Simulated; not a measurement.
**Cost against accuracy in the optics of Ba2PF (model structure)**

Settings are changed, step by step, from a base run on Ba2PF (model structure). The cell was made here by substitution or stacking, whether or not such a phase is known. It was built so: All Cl replaced by F and N replaced by P in the R-3m structure of Ba2NCl. The cell given below was relaxed beforehand with the program.

Main program and level: unnamed code; DFT, PBE, plane-wave PAW, default files, scalar-relativistic, independent-particle optical response without local fields.

## Step 1: The starting structure

Symmetry: R-3m, No. 166, trigonal system. Conventional cell: a = 4.511 Å, b = 4.511 Å, c = 20.399 Å, α = 90.00°, β = 90.00°, γ = 120.00°. Ba has 3 F at 3.09 Å and 3 P at 3.13 Å nearest. Nearest to P lie 6 Ba at 3.13 Å. Nearest to F lie 6 Ba at 3.09 Å. All Cl replaced by F and N replaced by P in the R-3m structure of Ba2NCl. Farther neighbours and most contacts between anions are not listed.

## Step 2: Spectrum

The spectrum is a sum over vertical transitions between filled and empty bands at the fixed density, so many empty bands are needed.

File input.yaml:

```yaml
crystal:
  lattice:
    - [2.2556008733, 1.3022717714, 6.7995755351]
    - [-2.2556008733, 1.3022717714, 6.7995755351]
    - [0.0, -2.6045435428, 6.7995755351]
  atoms:
    - { symbol: Ba, position: [0.7481342318, 0.7481342318, 0.7481342318] }
    - { symbol: Ba, position: [0.2518657682, 0.2518657682, 0.2518657682] }
    - { symbol: P, position: [0.5, 0.5, 0.5] }
    - { symbol: F, position: [0.0, 0.0, 0.0] }
kpoints:
  mp_grid: { grid: [6, 6, 6] }
scf:
  occupations: { method: fixed }
hamiltonian:
  xc: pbe
  pseudopotentials: { kind: paw }
output:
  optics:
    e_range: [0, 25]
    de: 0.05
    sigma: 0.1
    nscf_kmesh: { grid: [8, 8, 8] }
    bands: auto
```

On the command line:

```sh
$ dft run input.yaml --threads 2 --pin off --max-ram 5120MiB --backend cpu --events-out ev --progress --plain --runs-dir out
```

Numbers of over 12 decimals in the logs are rounded to 6 here.

Log:

```text
[...]
Crystal: 4 atoms, lattice volume = 119.839 Å³
Basis set: ecut = 420 eV, 2345 PW (Γ), FFT grids on a1−a3, a2−a3, a3
Bands: 20, of which v1, the nominal top of the filled ones, is band 16 counted from 1 (15 counted from 0)
[...]
Space group: R-3m (ITA 166), of the structure as read, at distance tolerance 4.9e-5 Å
k-points: 32 of 216
[...]
preconditioner: auto → Resta (q_TF=auto, 2.189 Å⁻¹)  ε∞=3.7  [insulator: Δε(μ)=1.105 eV  Ē_g=10.454 eV  n_scr=22 (ndim 8)  ℏωp=17.3 eV  f_vac=0.000  ε∞_Penn≈3.7]
[...]
SCF 1 converged in 11 iterations: F = -13468.427680 eV  dr2 = 1.97e-12
[...]
SCF converged after 11 iterations
Free energy (F): -13468.427680 eV
[...]
Fermi energy:    6.861037 eV
[...]
(head of the table of spectra)
# eps_inf(xx yy zz) = 7.003815 7.003815 7.175177
# eps_inf_bands = all
# eps_inf_summed_bands(xx yy zz) = 6.982465 6.982465 7.153777
# eps_inf_completed(xx yy zz) = 7.003815 7.003815 7.175177
# k_sum = mesh_cells
# eps2_relative_error = 0.0016
# eps_inf_relative_error = 0.0037
# f_sum_n_eff(xx yy zz) = 26.844544 26.844544 26.870463 of n_electrons = 32.000000
# f_sum_n_eff_momentum_only(xx yy zz) = 24.782928 24.782928 24.733151
# n_bands = 80
# n_bands_set_by = photon_energy
# valid_up_to_ev = 26.317020
# evaluated_top_ev = 57.250000
# all_electron_strengths = true
# band_completion = completed
# lanczos_steps = 10
# wanted_up_to_ev = 24.944636
# change_inside_cells = 0.0004 (estimated)
```

It took 2.1 min on 2 threads of Arm Neoverse V2, shared host; peak memory 1.9 GiB.

Numbers from this step:

```
electronic dielectric constant ε∞, mean over x, y and z (by symmetry where fewer were run)                                                          : 7.061
absorption onset, first axis (α over 10⁴ cm⁻¹, or the direct gap if that lies higher)                                                               : 1.183 eV
main peak of Im epsilon, first axis                                                                                                                 : 5.119 eV
photocurrent from vertical transitions in a film 500 nm thick on a perfect mirror (two passes), AM1.5G, no front reflection, all carriers collected : 40.55 mA/cm²
least direct gap on the mesh                                                                                                                        : 1.183 eV
bands summed                                                                                                                                        : 80
spectra valid up to                                                                                                                                 : 26.32 eV
program's estimate of the k-sum error in Im epsilon                                                                                                 : 0.16 %
electrons in the f-sum                                                                                                                              : 26.84
```

The Im ε has structure finer than the step of the table below, so its rows give means over 0.5 eV, whole bins alone (the curve runs from 0 to 25 eV). Peaks (eV: height): E ∥ x or y 2.45: 5.34, 3.65: 5.70, 5.10: 6.09, 16.60: 2.75; E ∥ z 3.20: 12.1, 4.75: 6.48, 6.50: 5.66, 15.65: 3.09.

Table of Im ε by photon energy; means over each step:

```csv
photon energy (eV),E ∥ x or y,E ∥ z
0.5,0,0
1.0,0.279,0.00639
1.5,3.03,1.10
2.0,3.66,2.44
2.5,4.71,7.05
3.0,4.05,9.55
3.5,5.49,8.80
4.0,4.97,4.69
4.5,5.37,5.54
5.0,5.80,4.91
5.5,5.30,3.15
6.0,5.40,3.86
6.5,4.99,4.74
7.0,3.30,2.71
7.5,2.13,2.15
8.0,1.79,1.38
8.5,1.25,1.12
9.0,1.33,1.08
9.5,0.921,0.981
10.0,0.978,1.07
10.5,1.03,0.985
11.0,0.695,0.776
11.5,0.925,0.891
12.0,1.02,1.02
12.5,0.710,0.749
13.0,0.590,0.549
13.5,0.786,0.826
14.0,1.35,1.46
14.5,1.83,2.02
15.0,1.44,2.11
15.5,2.00,2.80
16.0,1.84,2.31
16.5,2.51,2.20
17.0,2.26,1.93
17.5,1.80,1.54
18.0,2.17,1.85
18.5,2.26,1.81
19.0,1.68,1.67
19.5,1.49,1.41
20.0,1.08,0.881
20.5,1.04,0.868
21.0,0.848,0.986
21.5,0.567,0.704
22.0,0.340,0.424
22.5,0.280,0.359
23.0,0.265,0.309
23.5,0.336,0.302
24.0,0.321,0.421
24.5,0.265,0.301
```

## Step 3: Volume, -10 %

How does the response follow a deformation of the cell?

Changes to input.yaml since step 2:

```diff
@@ -2,5 +2,5 @@
   lattice:
-    - [2.2556008733, 1.3022717714, 6.7995755351]
-    - [-2.2556008733, 1.3022717714, 6.7995755351]
-    - [0.0, -2.6045435428, 6.7995755351]
+    - [2.1777586991, 1.2573295712, 6.564917999]
+    - [-2.1777586991, 1.2573295712, 6.564917999]
+    - [0.0, -2.5146591423, 6.564917999]
   atoms:
```

Log:

```text
[...]
Crystal: 4 atoms, lattice volume = 107.855 Å³
Basis set: ecut = 420 eV, 2139 PW (Γ), FFT grids on a1−a3, a2−a3, a3
Bands: 20, of which v1, the nominal top of the filled ones, is band 16 counted from 1 (15 counted from 0)
[...]
k-points: 32 of 216
[...]
SCF 1 converged in 11 iterations: F = -13468.250794 eV  dr2 = 2.17e-12
[...]
SCF converged after 11 iterations
Free energy (F): -13468.250794 eV
[...]
Fermi energy:    7.878790 eV
[...]
(head of the table of spectra)
# eps_inf(xx yy zz) = 7.358719 7.358719 7.360108
# eps_inf_bands = all
# eps_inf_summed_bands(xx yy zz) = 7.338106 7.338106 7.339477
# eps_inf_completed(xx yy zz) = 7.358719 7.358719 7.360108
# k_sum = mesh_cells
# eps2_relative_error = 0.0019
# eps_inf_relative_error = 0.0037
# f_sum_n_eff(xx yy zz) = 27.135846 27.135846 27.169252 of n_electrons = 32.000000
# f_sum_n_eff_momentum_only(xx yy zz) = 25.048630 25.048630 25.007112
# n_bands = 80
# n_bands_set_by = photon_energy
# valid_up_to_ev = 28.102679
# evaluated_top_ev = 59.050000
# all_electron_strengths = true
# band_completion = completed
# lanczos_steps = 9
# wanted_up_to_ev = 26.293955
# change_inside_cells = 0.0004 (estimated)
```

Elapsed: 1.9 min, on 2 threads; peak memory 1.8 GiB; 3.8 min of CPU time.

Numbers from this step:

```
electronic dielectric constant ε∞, mean over x, y and z (by symmetry where fewer were run)                                                          : 7.359
absorption onset, first axis (α over 10⁴ cm⁻¹, or the direct gap if that lies higher)                                                               : 1.060 eV
main peak of Im epsilon, first axis                                                                                                                 : 5.097 eV
photocurrent from vertical transitions in a film 500 nm thick on a perfect mirror (two passes), AM1.5G, no front reflection, all carriers collected : 44.98 mA/cm²
least direct gap on the mesh                                                                                                                        : 1.060 eV
spectra valid up to                                                                                                                                 : 28.10 eV
program's estimate of the k-sum error in Im epsilon                                                                                                 : 0.19 %
electrons in the f-sum                                                                                                                              : 27.14
```

The atoms keep their fractional positions in the strained cell; they aren't relaxed.

The Im ε, E ∥ x or y has structure finer than the step of the table below, so its rows give means over 1 eV, whole bins alone (the curve runs from 0 to 25 eV). Peaks (eV: height): base run 2.5: 5.34, 3.6: 5.70, 5.1: 6.09, 16.6: 2.75; volume, -10 % 2.8: 5.09, 3.6: 5.93, 5.1: 6.56, 14.6: 2.23, 16.8: 2.73.

The runs together, line E ∥ x or y. Table of Im ε, E ∥ x or y by photon energy; means over each step:

```csv
photon energy (eV),base run,"volume, -10 %"
1,0.838,1.31
2,3.87,3.14
3,4.52,4.21
4,5.15,5.32
5,5.63,5.88
6,5.34,5.25
7,3.35,4.76
8,1.76,2.48
9,1.21,1.52
10,0.973,1.46
11,0.808,1.02
12,0.948,0.948
13,0.616,1.13
14,1.38,1.79
15,1.66,1.79
16,2.01,2.16
17,2.24,2.30
18,2.13,1.80
19,1.78,1.79
20,1.16,1.21
21,0.843,1.05
22,0.363,0.680
23,0.281,0.296
24,0.319,0.287
```

ε∞ goes from 7.06 to 7.36, the least direct gap goes from 1.18 to 1.06 eV, the onset goes from 1.18 to 1.06 eV and the main peak goes from 5.12 to 5.10 eV, at about the same cost.

## Step 4: Sum at the mesh points, 8×8×8

Without k·p interpolation the sum runs over the mesh points alone, as most programs do it; it is cheaper and noisier.

Changes to input.yaml since step 3:

```diff
@@ -2,5 +2,5 @@
   lattice:
-    - [2.1777586991, 1.2573295712, 6.564917999]
-    - [-2.1777586991, 1.2573295712, 6.564917999]
-    - [0.0, -2.5146591423, 6.564917999]
+    - [2.2556008733, 1.3022717714, 6.7995755351]
+    - [-2.2556008733, 1.3022717714, 6.7995755351]
+    - [0.0, -2.6045435428, 6.7995755351]
   atoms:
@@ -23,2 +23,3 @@
     nscf_kmesh: { grid: [8, 8, 8] }
+    kdotp_interpolation: "off"
     bands: auto
```

Log:

```text
[...]
Crystal: 4 atoms, lattice volume = 119.839 Å³
Basis set: ecut = 420 eV, 2345 PW (Γ), FFT grids on a1−a3, a2−a3, a3
Bands: 20, of which v1, the nominal top of the filled ones, is band 16 counted from 1 (15 counted from 0)
[...]
k-points: 32 of 216
[...]
SCF 1 converged in 11 iterations: F = -13468.427680 eV  dr2 = 1.97e-12
[...]
SCF converged after 11 iterations
Free energy (F): -13468.427680 eV
[...]
Fermi energy:    6.861037 eV
[...]
(head of the table of spectra)
# eps_inf(xx yy zz) = 7.035837 7.035837 7.173186
# eps_inf_bands = all
# eps_inf_summed_bands(xx yy zz) = 7.014487 7.014487 7.151786
# eps_inf_completed(xx yy zz) = 7.035837 7.035837 7.173186
# k_sum = mesh_points (output.optics.kdotp_interpolation: off)
# eps_inf_relative_error = 0.0076
# f_sum_n_eff(xx yy zz) = 26.843745 26.843745 26.870131 of n_electrons = 32.000000
# f_sum_n_eff_momentum_only(xx yy zz) = 24.787197 24.787197 24.735068
# n_bands = 80
# n_bands_set_by = photon_energy
# valid_up_to_ev = 26.317020
# evaluated_top_ev = 57.150000
# all_electron_strengths = true
# band_completion = completed
# lanczos_steps = 10
# wanted_up_to_ev = 24.944636
```

Run time: 38 s. Hardware: 2 threads; peak memory 0.74 GiB; 74 s of CPU time.

This step gave:

* electronic dielectric constant ε∞, mean over x, y and z (by symmetry where fewer were run): 7.082
* least direct gap on the mesh: 1.183 eV
* spectra valid up to: 26.32 eV
* electrons in the f-sum: 26.84

The sum runs over mesh points 0.20 Å⁻¹ apart with no interpolation, so peaks are partly noise of the mesh and static values carry its error.

The Im ε, E ∥ x or y has structure finer than the step of the table below, so its rows give means over 1 eV, whole bins alone (the curve runs from 0 to 25 eV). Peaks (eV: height): base run 2.5: 5.34, 3.6: 5.70, 5.1: 6.09, 16.6: 2.75; sum at the mesh points, 8×8×8 1.8: 4.72, 2.5: 5.57, 3.3: 5.99, 3.6: 5.87, 5.0: 6.09, 5.6: 5.68, 6.1: 5.88.

The runs together, line E ∥ x or y. Im ε, E ∥ x or y against photon energy; means over each step:

```csv
photon energy (eV),base run,"sum at the mesh points, 8×8×8"
1,0.838,0.909
2,3.87,3.86
3,4.52,4.51
4,5.15,5.17
5,5.63,5.57
6,5.34,5.34
7,3.35,3.40
8,1.76,1.75
9,1.21,1.21
10,0.973,0.969
11,0.808,0.825
12,0.948,0.951
13,0.616,0.613
14,1.38,1.38
15,1.66,1.67
16,2.01,2.00
17,2.24,2.22
18,2.13,2.15
19,1.78,1.78
20,1.16,1.16
21,0.843,0.838
22,0.363,0.366
23,0.281,0.285
24,0.319,0.317
```

ε∞ goes from 7.06 to 7.08 and the least direct gap stays at 1.18 eV, in 30 % of the base run's time.

## Step 5: Functional revpbe

Against step 2, at the same geometry, the functional changes.

This step: DFT, revPBE, plane-wave PAW, default files, scalar-relativistic, independent-particle optical response without local fields.

Changes to input.yaml since step 4:

```diff
@@ -15,3 +15,3 @@
 hamiltonian:
-  xc: pbe
+  xc: revpbe
   pseudopotentials: { kind: paw }
@@ -23,3 +23,2 @@
     nscf_kmesh: { grid: [8, 8, 8] }
-    kdotp_interpolation: "off"
     bands: auto
```

Total energies of two functionals don't compare.

Log:

```text
[...]
Crystal: 4 atoms, lattice volume = 119.839 Å³
Basis set: ecut = 420 eV, 2345 PW (Γ), FFT grids on a1−a3, a2−a3, a3
Bands: 20, of which v1, the nominal top of the filled ones, is band 16 counted from 1 (15 counted from 0)
[...]
k-points: 32 of 216
[...]
SCF 1 converged in 11 iterations: F = -13485.987621 eV  dr2 = 2.88e-12
[...]
SCF converged after 11 iterations
Free energy (F): -13485.987621 eV
[...]
Fermi energy:    6.962696 eV
[...]
(head of the table of spectra)
# eps_inf(xx yy zz) = 6.705286 6.705286 6.824551
# eps_inf_bands = all
# eps_inf_summed_bands(xx yy zz) = 6.683894 6.683894 6.803125
# eps_inf_completed(xx yy zz) = 6.705286 6.705286 6.824551
# k_sum = mesh_cells
# eps2_relative_error = 0.0018
# eps_inf_relative_error = 0.0037
# f_sum_n_eff(xx yy zz) = 26.848989 26.848989 26.876305 of n_electrons = 32.000000
# f_sum_n_eff_momentum_only(xx yy zz) = 24.768677 24.768677 24.719258
# n_bands = 80
# n_bands_set_by = photon_energy
# valid_up_to_ev = 26.405339
# evaluated_top_ev = 57.400000
# all_electron_strengths = true
# band_completion = completed
# lanczos_steps = 10
# wanted_up_to_ev = 24.944636
# change_inside_cells = 0.0004 (estimated)
```

Run time: 2.1 min. Hardware: 2 threads; peak memory 1.9 GiB; 4.2 min of CPU time.

This step gave:

* electronic dielectric constant ε∞, mean over x, y and z (by symmetry where fewer were run): 6.745
* absorption onset, first axis (α over 10⁴ cm⁻¹, or the direct gap if that lies higher): 1.266 eV
* main peak of Im epsilon, first axis: 5.192 eV
* photocurrent from vertical transitions in a film 500 nm thick on a perfect mirror (two passes), AM1.5G, no front reflection, all carriers collected: 36.68 mA/cm²
* least direct gap on the mesh: 1.266 eV
* spectra valid up to: 26.41 eV
* program's estimate of the k-sum error in Im epsilon: 0.18 %
* electrons in the f-sum: 26.85

The Im ε, E ∥ x or y has structure finer than the step of the table below, so its rows give means over 0.5 eV, whole bins alone (the curve runs from 0 to 25 eV). Peaks (eV: height): base run 2.45: 5.34, 3.65: 5.70, 5.10: 6.09, 16.60: 2.75; functional revpbe 2.60: 5.03, 3.75: 5.53, 5.20: 6.16, 16.70: 2.77.

The runs together, line E ∥ x or y. The Im ε, E ∥ x or y by photon energy; means over each step:

```csv
photon energy (eV),base run,functional revpbe
0.5,0,0
1.0,0.279,0.0633
1.5,3.03,2.55
2.0,3.66,3.25
2.5,4.71,4.39
3.0,4.05,3.99
3.5,5.49,5.17
4.0,4.97,5.04
4.5,5.37,5.35
5.0,5.80,5.84
5.5,5.30,5.44
6.0,5.40,5.35
6.5,4.99,5.02
7.0,3.30,3.23
7.5,2.13,2.09
8.0,1.79,1.89
8.5,1.25,1.28
9.0,1.33,1.37
9.5,0.921,0.920
10.0,0.978,0.941
10.5,1.03,1.04
11.0,0.695,0.700
11.5,0.925,0.918
12.0,1.02,1.04
12.5,0.710,0.717
13.0,0.590,0.573
13.5,0.786,0.652
14.0,1.35,1.15
14.5,1.83,1.75
15.0,1.44,1.52
15.5,2.00,1.82
16.0,1.84,1.86
16.5,2.51,2.42
17.0,2.26,2.49
17.5,1.80,1.86
18.0,2.17,2.11
18.5,2.26,2.36
19.0,1.68,1.72
19.5,1.49,1.52
20.0,1.08,1.11
20.5,1.04,1.05
21.0,0.848,0.870
21.5,0.567,0.602
22.0,0.340,0.354
22.5,0.280,0.288
23.0,0.265,0.267
23.5,0.336,0.338
24.0,0.321,0.329
24.5,0.265,0.280
```

ε∞ goes from 7.06 to 6.75, the least direct gap goes from 1.18 to 1.27 eV, the onset goes from 1.18 to 1.27 eV and the main peak goes from 5.12 to 5.19 eV, at about the same cost.

(Part 1 of 2 ends here.)

[Logs are printed without paths, hosts, clocks, repeated set-up lines and the standing remarks that a program may print on its own settings, such as how far it seeks lower states.]

[Hosts, paths, dates, database ids (printed as entryN), source tags and the programs' standing remarks are cut or masked in the printed files.]
